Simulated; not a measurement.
## Magnetic state of CrAgS2 from several starts

Aim: find out whether CrAgS2 carries moments, and which collinear order costs least.

Calculated with an electronic-structure code; PBEsol with U = 3.5 eV on Cr d; plane-wave spin-polarised DFT, collinear, PAW, self-consistent single point; PAW set soft_1.

The database entry behind the starting cell differs from later determinations by our own check (c about 0.3 % short), so it need not match the best structure at ambient conditions.

## (1) The starting structure

It takes space group R3m (No. 160, trigonal). The conventional cell has a = 3.497 Å, b = 3.497 Å, c = 20.481 Å, α = 90.00°, β = 90.00°, γ = 120.00°. Cr has 6 S at 2.39 to 2.45 Å nearest. Nearest to Ag lie 4 S at 2.36 to 2.71 Å. Nearest to S lie 1 Ag at 2.36 Å and 3 Cr at 2.39 Å. S has 3 Cr at 2.45 Å and 3 Ag at 2.71 Å nearest. Farther neighbours and most contacts between anions are not listed.

## (2) Start 1: ferro +

A self-consistent run from these starting moments shows which magnetic state they lead to.

All moments start parallel, the simplest order.

input.yaml reads:

```yaml
crystal:
  lattice:
    - [1.7487, 1.0096124157, 6.827]
    - [-1.7487, 1.0096124157, 6.827]
    - [0.0, -2.0192248315, 6.827]
  atoms:
    - { symbol: Cr, position: [0.0, 0.0, 0.0], spin: 3.0 }
    - { symbol: Ag, position: [0.156, 0.156, 0.156] }
    - { symbol: S, position: [0.2713, 0.2713, 0.2713] }
    - { symbol: S, position: [0.7341, 0.7341, 0.7341] }
magnetization:
  spin_polarized: true
kpoints:
  mp_grid: { grid: [10, 10, 10] }
hamiltonian:
  xc: pbesol
  hubbard:
    sites: [{ species: Cr, l: d, u_eff: 3.5 }]
    projectors: ortho-atomic
  pseudopotentials: { kind: paw, paw: { folder: soft_1 }, xc_functional: pbe }
scf:
  occupations: { method: fermi_dirac, width: 0.05 }
checkpoint:
  write: ground.run
  compress: false
  write_wavefunctions: false
  write_every: 100000
```

Command:

```
> dft run input.yaml --threads 4 --pin off --max-ram 8192MiB --backend cpu --events-out ev --progress --plain --runs-dir out
```

Numbers of over 12 decimals in the logs are rounded to 6 here.

The program printed:

```text
basis.fft_grid_basis auto: the FFT boxes are laid along the combinations [[1, 0, -1], [0, 1, -1], [0, 0, 1]] of the cell's own vectors, 3.497, 3.497 and 7.119 Å long. The dense box has 24×24×48 points. Along the cell's own vectors, as sized, it would have 48×48×48, 4.00 times as many. Of the 6 symmetry operations that the crystal satisfies within crystal.symmetry.tolerance (time reversal apart; of a slab, those that  [...]
Engine: dft, aarch64-unknown-linux-gnu
Pseudopotentials: kind: paw
Pseudopotential: Cr, paw, valence charge 14, recommended cutoff 420 eV (normal), soft_1/Cr.paw
Pseudopotential: Ag, paw, valence charge 19, recommended cutoff 420 eV (normal), soft_1/Ag.paw
Pseudopotential: S, paw, valence charge 6, recommended cutoff 420 eV (normal), soft_1/S.paw
Functional definition: PBEsol
  exchange = pbesol_x
  correlation = pbesol_c
Crystal: 4 atoms, lattice volume = 72.319 Å³
Basis set: ecut = 420 eV, 1415 PW (Γ), FFT grids on a1−a3, a2−a3, a3
Bands: 29, of which v1, the nominal top of the filled ones, is band 23 counted from 1 (22 counted from 0)
Symmetry: 6 space group operations
Space group: R3m (ITA 160), of the structure as read, at distance tolerance 4.2e-5 Å
Magnetic group: BNS 160.65 (UNI 1295), of the structure as read, at distance tolerance 4.2e-5 Å
k-points: 116 of 1000 (time reversal used)
Non-local potential: Cr, projectors of the file, l = 0: 3, l = 1: 2, l = 2: 3, l = 3: 1
Non-local potential: Ag, projectors of the file, l = 0: 3, l = 1: 2, l = 2: 2, l = 3: 1
Non-local potential: S, projectors of the file, l = 0: 2, l = 1: 2, l = 2: 1
PAW form: soft (Blöchl's): semilocal exchange-correlation on the pseudo side does not see the compensation charge
PAW frozen core: Cr, regenerated for the run's functional, and the local potential with it (the file was generated under x = pbe(κ = 0.804, μ = 0.219515), c = pbe(β = 0.066725))
PAW frozen core: Ag, regenerated for the run's functional, and the local potential with it (the file was generated under x = pbe(κ = 0.804, μ = 0.219515), c = pbe(β = 0.066725))
PAW frozen core: S, regenerated for the run's functional, and the local potential with it (the file was generated under x = pbe(κ = 0.804, μ = 0.219515), c = pbe(β = 0.066725))
PAW one-centre angular grid: Cr, 590 points (default); XC on 64 Gauss nodes
PAW one-centre angular grid: Ag, 590 points (default); XC on 64 Gauss nodes
PAW one-centre angular grid: S, 110 points (default); XC on 64 Gauss nodes
Initial density: superposition of atomic densities (chi_scale 0.1, normalization cell, long waves kept (reshape's long-wave potential 0.20 eV rms))
Starting moments: Σ|m| = 3 μB on 1 of 4 sites
Initial wavefunctions: pseudopotential atomic-orbital guess
Functional: x = pbesol(κ = 0.804, μ = 0.123457), c = pbesol(β = 0.046)
SCF iter   1: F=—  HF=-12641.807608 eV  |F-HF|=—  |Δ(HF+E_count)|=         —  Δρ=5.69e-2 (↑5.69e-2 ↓3.44e-2)  dr2=1.55e1  dr2_m=3.31e-1  M=3.063 μB ∫|m|=4.100 μB  β_m=1.00  ethr=3.10e-3  ⟨swp⟩=6.2  Hψ=30782  notcnv=0
preconditioner: auto → Kerker (q_TF=auto, 2.521 Å⁻¹)  [metal: Δε(μ)=0.052 eV  Ē_g=7.854 eV  σ=0.050 eV  W_gap=0.25  n_scr=22 (ndim 8)  ℏωp=23.5 eV  f_vac=0.000  D(μ)=1.08/eV (n_scr^D=2)]
spin=Collinear: Kerker preconditioning applied to the charge; magnetization (m = ρ↑ − ρ↓) channel mixes plain (no charge-response kernel on spin).
SCF iter   2: F=—  HF=-12641.201212 eV  |F-HF|=—  |Δ(HF+E_count)|=   6.06e-1  Δρ=2.45e-2 (↑2.45e-2 ↓1.78e-2)  dr2=2.93e0  dr2_m=8.67e-2  M=3.000 μB ∫|m|=3.960 μB  β_m=0.30  ethr=3.10e-3  ⟨swp⟩=3.6  Hψ=14403  notcnv=0  defer=191
preconditioner: auto → Resta (q_TF=auto, 2.521 Å⁻¹)  ε∞=8.7  [insulator: Δε(μ)=0.409 eV  Ē_g=8.447 eV  σ=0.050 eV  W_gap=0.96  n_scr=22 (ndim 8)  ℏωp=23.5 eV  f_vac=0.000  D(μ)=0.01/eV (n_scr^D=0)  ε∞_Penn≈8.7]
spin=Collinear: Resta preconditioning applied to the charge; magnetization (m = ρ↑ − ρ↓) channel mixes plain (no charge-response kernel on spin).
SCF iter   3: F=—  HF=-12641.055276 eV  |F-HF|=—  |Δ(HF+E_count)|=   1.46e-1  Δρ=1.44e-2 (↑1.44e-2 ↓1.20e-2)  dr2=1.44e0  dr2_m=3.65e-2  M=3.000 μB ∫|m|=3.978 μB  β_m=0.30  ethr=3.10e-3  ⟨swp⟩=2.2  Hψ=9825  notcnv=0  defer=201
SCF iter   4: F=—  HF=-12640.893113 eV  |F-HF|=—  |Δ(HF+E_count)|=   1.62e-1  Δρ=7.74e-3 (↑7.74e-3 ↓6.15e-3)  dr2=1.66e-1  dr2_m=1.88e-2  M=3.000 μB ∫|m|=3.970 μB  β_m=0.30  ethr=3.10e-3  ⟨swp⟩=2.8  Hψ=9952  notcnv=0  defer=201
SCF iter   5: F=—  HF=-12640.935119 eV  |F-HF|=—  |Δ(HF+E_count)|=   4.20e-2  Δρ=7.98e-3 (↑7.98e-3 ↓4.23e-3)  dr2=4.40e-2  dr2_m=1.93e-2  M=3.000 μB ∫|m|=3.903 μB  β_m=0.30  ethr=3.68e-4  ⟨swp⟩=3.2  Hψ=10615  notcnv=0  defer=192
SCF iter   6: F=—  HF=-12640.970566 eV  |F-HF|=—  |Δ(HF+E_count)|=   3.54e-2  Δρ=4.76e-3 (↑4.76e-3 ↓3.48e-3)  dr2=1.37e-2  dr2_m=9.44e-3  M=3.000 μB ∫|m|=3.897 μB  β_m=0.30  ethr=9.78e-5  ⟨swp⟩=2.1  Hψ=8714  notcnv=0  defer=192
SCF iter   7: F=—  HF=-12640.990565 eV  |F-HF|=—  |Δ(HF+E_count)|=   2.00e-2  Δρ=3.43e-3 (↑2.08e-3 ↓3.43e-3)  dr2=5.71e-3  dr2_m=4.26e-3  M=3.000 μB ∫|m|=3.895 μB  β_m=1.00  ethr=3.05e-5  ⟨swp⟩=2.1  Hψ=10758  notcnv=0  defer=192
SCF iter   8: F=—  HF=-12641.004143 eV  |F-HF|=—  |Δ(HF+E_count)|=   1.36e-2  Δρ=2.00e-3 (↑2.00e-3 ↓5.17e-4)  dr2=3.67e-3  dr2_m=8.25e-4  M=3.000 μB ∫|m|=3.867 μB  β_m=0.30  ethr=1.27e-5  ⟨swp⟩=2.0  Hψ=12603  notcnv=0  defer=192
SCF iter   9: F=—  HF=-12641.010690 eV  |F-HF|=—  |Δ(HF+E_count)|=   6.55e-3  Δρ=9.54e-4 (↑9.54e-4 ↓7.57e-4)  dr2=7.56e-4  dr2_m=4.37e-4  M=3.000 μB ∫|m|=3.858 μB  β_m=0.30  ethr=8.15e-6  ⟨swp⟩=2.5  Hψ=10883  notcnv=0  defer=192
Mixer restart at iter 9: flushing history
spin-set hold released at iteration 9 (site moments contracting): the magnetisation degrees of freedom join the quasi-Newton model from the next iteration; the mixer history was flushed
SCF iter  10: F=—  HF=-12641.014534 eV  |F-HF|=—  |Δ(HF+E_count)|=   3.84e-3  Δρ=1.18e-3 (↑1.18e-3 ↓6.79e-4)  dr2=7.81e-4  dr2_m=5.59e-4  M=3.000 μB ∫|m|=3.843 μB  β_m=0.59  ethr=1.68e-6  ⟨swp⟩=1.0  Hψ=6662  notcnv=0  defer=192
SCF iter  11: F=—  HF=-12641.020818 eV  |F-HF|=—  |Δ(HF+E_count)|=   6.28e-3  Δρ=8.91e-4 (↑4.95e-4 ↓8.91e-4)  dr2=9.68e-4  dr2_m=9.90e-5  M=3.000 μB ∫|m|=3.798 μB  β_m=0.59  ethr=1.68e-6  ⟨swp⟩=2.4  Hψ=12762  notcnv=0  defer=192
SCF iter  12: F=—  HF=-12641.020990 eV  |F-HF|=—  |Δ(HF+E_count)|=   1.72e-4  Δρ=8.07e-4 (↑8.07e-4 ↓3.57e-4)  dr2=2.12e-4  dr2_m=2.21e-4  M=3.000 μB ∫|m|=3.780 μB  β_m=0.79  ethr=1.68e-6  ⟨swp⟩=2.0  Hψ=12171  notcnv=0  defer=192
SCF iter  13: F=—  HF=-12641.021178 eV  |F-HF|=—  |Δ(HF+E_count)|=   1.88e-4  Δρ=2.52e-4 (↑2.52e-4 ↓2.45e-4)  dr2=7.58e-5  dr2_m=2.05e-5  M=3.000 μB ∫|m|=3.768 μB  β_m=0.73  ethr=4.71e-7  ⟨swp⟩=2.1  Hψ=10238  notcnv=0  defer=192
SCF iter  14: F=—  HF=-12641.021190 eV  |F-HF|=—  |Δ(HF+E_count)|=   1.25e-5  Δρ=5.15e-5 (↑3.04e-5 ↓5.15e-5)  dr2=1.46e-6  dr2_m=8.57e-7  M=3.000 μB ∫|m|=3.762 μB  β_m=0.73  ethr=1.68e-7  ⟨swp⟩=2.0  Hψ=11425  notcnv=0  defer=192
SCF iter  15: F=—  HF=-12641.021192 eV  |F-HF|=—  |Δ(HF+E_count)|=   1.67e-6  Δρ=1.62e-5 (↑1.62e-5 ↓8.00e-6)  dr2=1.17e-7  dr2_m=7.68e-8  M=3.000 μB ∫|m|=3.760 μB  β_m=0.87  ethr=3.25e-9  ⟨swp⟩=2.2  Hψ=11568  notcnv=0  defer=192
SCF iter  16: F=-12641.021192 eV  HF=-12641.021192 eV  |F-HF|=1.03e-8  |Δ(HF+E_count)|=   8.39e-8  Δρ=3.66e-6 (↑3.66e-6 ↓1.63e-6)  dr2=1.76e-8  dr2_m=2.11e-9  M=3.000 μB ∫|m|=3.759 μB  ethr=2.22e-10  ⟨swp⟩=3.0  Hψ=15675  notcnv=0
SCF 1 converged in 16 iterations: F = -12641.021192 eV  dr2 = 1.76e-8
  greatest PAW one-centre occupation: 1.001 electrons in one spin orbital (limit 2), on the Ag atom at site 1 (counted from 0), in its partial waves of l = 0
SCF converged after 16 iterations
Magnetization: 3.0000 μB (24.0000 up, 21.0000 down)
Absolute magnetization: 3.7603 μB (∫|ρ↑−ρ↓|, with the PAW one-centre terms)
Spin contamination: 0.1767 ħ² per cell (⟨S²⟩ above its minimum at these occupations)
Per-site moments (μB) at R_I (Å): [(2.928916, 0.984091), (-0.023291, 0.97410196125), (-0.157605, 0.97410196125), (-0.119053, 1.009126)]
Free energy (F): -12641.021192 eV
Harris-Foulkes:  -12641.021192 eV  (|F-HF|=1.03e-8)
Internal energy: -12641.021141 eV  (E = F + TS)
E sigma→0 (E₀):  -12641.021166 eV
Entropy (-TS):   -0.000051 eV (-0.013 meV/atom)
Fermi energy:    10.321117 eV
--- Per-component energies (eV) ---
  E_band       = -588.209268
  E_kinetic    = 979.518786
  E_local      = -4848.648898  (includes V_loc(G=0)·N_el)
  E_nonlocal   = 153.404550
  E_hartree    = 2218.342155
  E_xc         = -447.136920
  E_vxc        = -510.379894  (∫ρ·V_xc dr)
  E_hubbard    = 1.940135  (on-site DFT+U / exact-exchange correction)
  E_vhub       = -4.463789  (the Hubbard potential's part of the band-sum identity)
  E_paw        = -6267.410743  (= ΣΔE_a)
  E_vpaw       = -794.327468  (= ΣTr[D̂ρ^β])
  E_aug_tail   = 0.001215  (compensation charges beyond the density's cutoff)
  E_ewald      = -4431.638060
  E_core_change = 0.606639  (= ΣΔE_core)
  E_smearing   = -0.000051  (= −TS)
  E_closure    = -0.000000  (closes the sum)
  Σ components = -12641.021192   (vs F -12641.021192, Δ=0.00e0)
Occupation matrices written to <dir>
```

Wall time 17 s (4 threads of Arm Neoverse V1, shared host); peak memory 0.63 GiB.

The column dr2 measures how far the density is from self-consistency, as an energy; F and HF (Harris–Foulkes) agree once it is small.

Site moment by atom:

| atom | site moment (μB) |
| --- | --- |
| Cr1 | 2.93 |
| Ag2 | -0.02 |
| S3 | -0.16 |
| S4 | -0.12 |

The run ends ferromagnetic, with moments up to 2.93 μB.

## (3) Start 2: antiferro q=(0,0,1/2) +−

Wavevectors q are in fractions of the reciprocal vectors of the first cell as typed.

Now an order with opposed moments, at the same cutoff and smearing.

The shells start from the occupation matrices of the lowest run so far, in the hope that the orders share one orbital state.

The cell is doubled to 8 atoms to hold this order.

input.yaml reads:

```yaml
crystal:
  lattice:
    - [1.7487, 1.0096124157, 6.827]
    - [-1.7487, 1.0096124157, 6.827]
    - [0.0, -4.038449663, 13.654]
  atoms:
    - { symbol: Cr, position: [0.0, 0.0, 0.0], spin: 3.0 }
    - { symbol: Cr, position: [0.0, 0.0, 0.5], spin: -3.0 }
    - { symbol: Ag, position: [0.156, 0.156, 0.078] }
    - { symbol: Ag, position: [0.156, 0.156, 0.578] }
    - { symbol: S, position: [0.2713, 0.2713, 0.13565] }
    - { symbol: S, position: [0.2713, 0.2713, 0.63565] }
    - { symbol: S, position: [0.7341, 0.7341, 0.36705] }
    - { symbol: S, position: [0.7341, 0.7341, 0.86705] }
magnetization:
  spin_polarized: true
kpoints:
  mp_grid: { grid: [10, 10, 5] }
hamiltonian:
  xc: pbesol
  hubbard:
    occupation_matrices:
      a0_more:
        matrix:
          - [0.9865, 0.0, 0.0, 0.0, 0.0]
          - [0.0, 0.6785, 0.0, 0.0, 0.2029]
          - [0.0, 0.0, 0.6785, 0.2029, 0.0]
          - [0.0, 0.0, 0.2029, 0.8512, 0.0]
          - [0.0, 0.2029, 0.0, 0.0, 0.8512]
      a0_less:
        matrix:
          - [0.0614, 0.0, 0.0, 0.0, 0.0]
          - [0.0, 0.1994, 0.0, 0.0, -0.0922]
          - [0.0, 0.0, 0.1994, -0.0922, 0.0]
          - [0.0, 0.0, -0.0922, 0.1309, 0.0]
          - [0.0, -0.0922, 0.0, 0.0, 0.1309]
    sites:
      - { site: 0, l: d, u_eff: 3.5, starting_ns: [{ spin: up, occupation_matrix: a0_more }, { spin: down, occupation_matrix: a0_less }] }
      - { site: 1, l: d, u_eff: 3.5, starting_ns: [{ spin: up, occupation_matrix: a0_less }, { spin: down, occupation_matrix: a0_more }] }
    projectors: ortho-atomic
  pseudopotentials: { kind: paw, paw: { folder: soft_1 }, xc_functional: pbe }
scf:
  occupations: { method: fermi_dirac, width: 0.05 }
  lower_state_search: "off"
checkpoint:
  write: ground.run
  compress: false
  write_wavefunctions: false
  write_every: 100000
```

The program printed:

```text
[...]
Crystal: 8 atoms, lattice volume = 144.638 Å³
Basis set: ecut = 420 eV, 2823 PW (Γ)
Bands: 58, of which v1, the nominal top of the filled ones, is band 45 counted from 1 (44 counted from 0)
Symmetry: 2 space group operations
[...]
k-points: 141 of 500 (time reversal used)
[...]
Starting moments: Σ|m| = 6 μB on 2 of 8 sites
Starting magnetic order: antiferromagnet; a translation exchanges its spin sublattices: spin-degenerate at every k-point
[...]
SCF iter   1: F=—  HF=-25283.838994 eV  |F-HF|=—  |Δ(HF+E_count)|=         —  Δρ=3.81e-2 (↑3.81e-2 ↓3.81e-2)  dr2=2.02e1  dr2_m=4.39e-1  M=0.000 μB ∫|m|=7.287 μB  β_m=1.00  ethr=3.10e-3  ⟨swp⟩=6.5  Hψ=33690  notcnv=0  defer=81
[...]
SCF iter  15: F=—  HF=-25281.966387 eV  |F-HF|=—  |Δ(HF+E_count)|=   9.36e-5  Δρ=2.05e-4 (↑2.05e-4 ↓2.05e-4)  dr2=5.39e-7  dr2_m=5.54e-5  M=0.000 μB ∫|m|=7.224 μB  β_m=0.30  ethr=1.11e-10  ⟨swp⟩=4.0  Hψ=23856  notcnv=0
[...]
spin-set hold released at iteration 15 (site moments' squared step at or under half its running peak, from the soft ceiling on): the magnetisation degrees of freedom join the quasi-Newton model from the next iteration; the mixer history was flushed
SCF iter  16: F=—  HF=-25281.966449 eV  |F-HF|=—  |Δ(HF+E_count)|=   6.14e-5  Δρ=1.85e-4 (↑1.85e-4 ↓1.85e-4)  dr2=2.15e-6  dr2_m=4.50e-5  M=0.000 μB ∫|m|=7.221 μB  β_m=0.45  ethr=2.41e-10  ⟨swp⟩=3.1  Hψ=15639  notcnv=0  defer=470
[...]
SCF iter  20: F=-25281.966584 eV  HF=-25281.966584 eV  |F-HF|=3.24e-8  |Δ(HF+E_count)|=   7.51e-9  Δρ=2.32e-6 (↑2.32e-6 ↓2.32e-6)  dr2=3.67e-8  dr2_m=1.61e-9  M=0.000 μB ∫|m|=7.202 μB  ethr=1.11e-10  ⟨swp⟩=2.1  Hψ=14813  notcnv=0
SCF 1 converged in 20 iterations: F = -25281.966584 eV  dr2 = 3.67e-8
[...]
SCF converged after 20 iterations
Magnetization: 0.0000 μB (45.0000 up, 45.0000 down)
Absolute magnetization: 7.2072 μB (∫|ρ↑−ρ↓|, with the PAW one-centre terms)
[...]
Per-site moments (μB) at R_I (Å): [(2.872667, 0.984091), (-2.872667, 0.984091), (-0.000236505, 0.97410196125), (0.000236505, 0.97410196125), (-0.048778, 0.97410196125), (0.048778, 0.97410196125), (0.036975, 1.009126), (-0.036975, 1.009126)]
Free energy (F): -25281.966584 eV
[...]
Internal energy: -25281.966569 eV  (E = F + TS)
E sigma→0 (E₀):  -25281.966576 eV
Entropy (-TS):   -0.000015 eV (-0.002 meV/atom)
Fermi energy:    10.373268 eV
[...]
--- Specified on-site occupations, and those of the state reported ---
  electrons in the specified blocks: 9.5358 specified, 9.5325 found
  site 1 (l=d) ↓: largest change of an orbital's occupation 0.0297; electrons 4.0459 specified, 4.0171 found; spectral distance 0.0251
  site 0 (l=d) ↑: largest change of an orbital's occupation 0.0297; electrons 4.0459 specified, 4.0171 found; spectral distance 0.0251
[...]
Occupation matrices written to <dir>
```

Elapsed: 59 s, on 4 threads; peak memory 1.8 GiB.

Site moment by atom:

| atom | site moment (μB) |
| --- | --- |
| Cr1 | 2.87 |
| Cr2 | -2.87 |
| Ag3 | 0.00 |
| Ag4 | 0.00 |
| S5 | -0.05 |
| S6 | 0.05 |
| S7 | 0.04 |
| S8 | -0.04 |

The run ends antiferromagnetic, with moments up to 2.87 μB, 9.47 meV an atom above the first run in free energy.

## (4) The states side by side

Lowest of the starts tried; no proof of the ground state. Ranking, by row:

| typed order | final state | order kept | energy over the lowest (meV an atom) | energy (meV a magnetic atom) | largest moment (μB) | net moment (μB a cell) | atoms |
| --- | --- | --- | --- | --- | --- | --- | --- |
| ferro + | ferromagnetic | yes | 0 | 0 | 2.929 | 3 | 4 |
| antiferro q=(0,0,1/2) +- | antiferromagnetic | yes | 9.475 | 37.9 | 2.873 | 0 | 8 |

## (5) Results

| Quantity | Value |
| --- | --- |
| lowest state found | ferromagnetic (typed ferro +) |
| largest site moment in that state | 2.93 μB |
| net moment a cell in that state | 3 μB |
| next state | antiferromagnetic, 37.9 meV a magnetic atom higher |

**Reading.** Of the runs that finished, the ferromagnetic state from the start «ferro +» lies lowest, with moments up to 2.93 μB, 38 meV a magnetic atom below the next, an antiferromagnetic state. The moments on Cr change by no more than 2 % between the orders, so they keep their size. A coupling run on the lowest state with moments reads a negative rotation (-1.9 meV a cell at q = (-0.50, -0.50, -0.50) of its cell, a point of a coarse mesh), so another order, collinear or not, may lie lower; for orders in the ranking the self-consistent energies outweigh this reading.

**Limits.** Only 2 distinct collinear end states were compared; further patterns, canted and longer-period orders are not in the ranking. The cell is a database entry; whether it is the phase that this substance takes at low temperature was not checked, so the results belong to this structure alone.

[Logs and program files are shortened in this print: banners, set-up blocks, solver, clock and traceback lines can be left out without a mark of their own.]

[Logs are printed without paths, hosts, clocks, repeated set-up lines and the standing remarks that a program may print on its own settings, such as how far it seeks lower states.]

[Hosts, paths, dates, database ids (printed as entryN), source tags and the programs' standing remarks are cut or masked in the printed files.]

[Where a cell is said to come from a database of computed structures, the database is the Materials Project.]
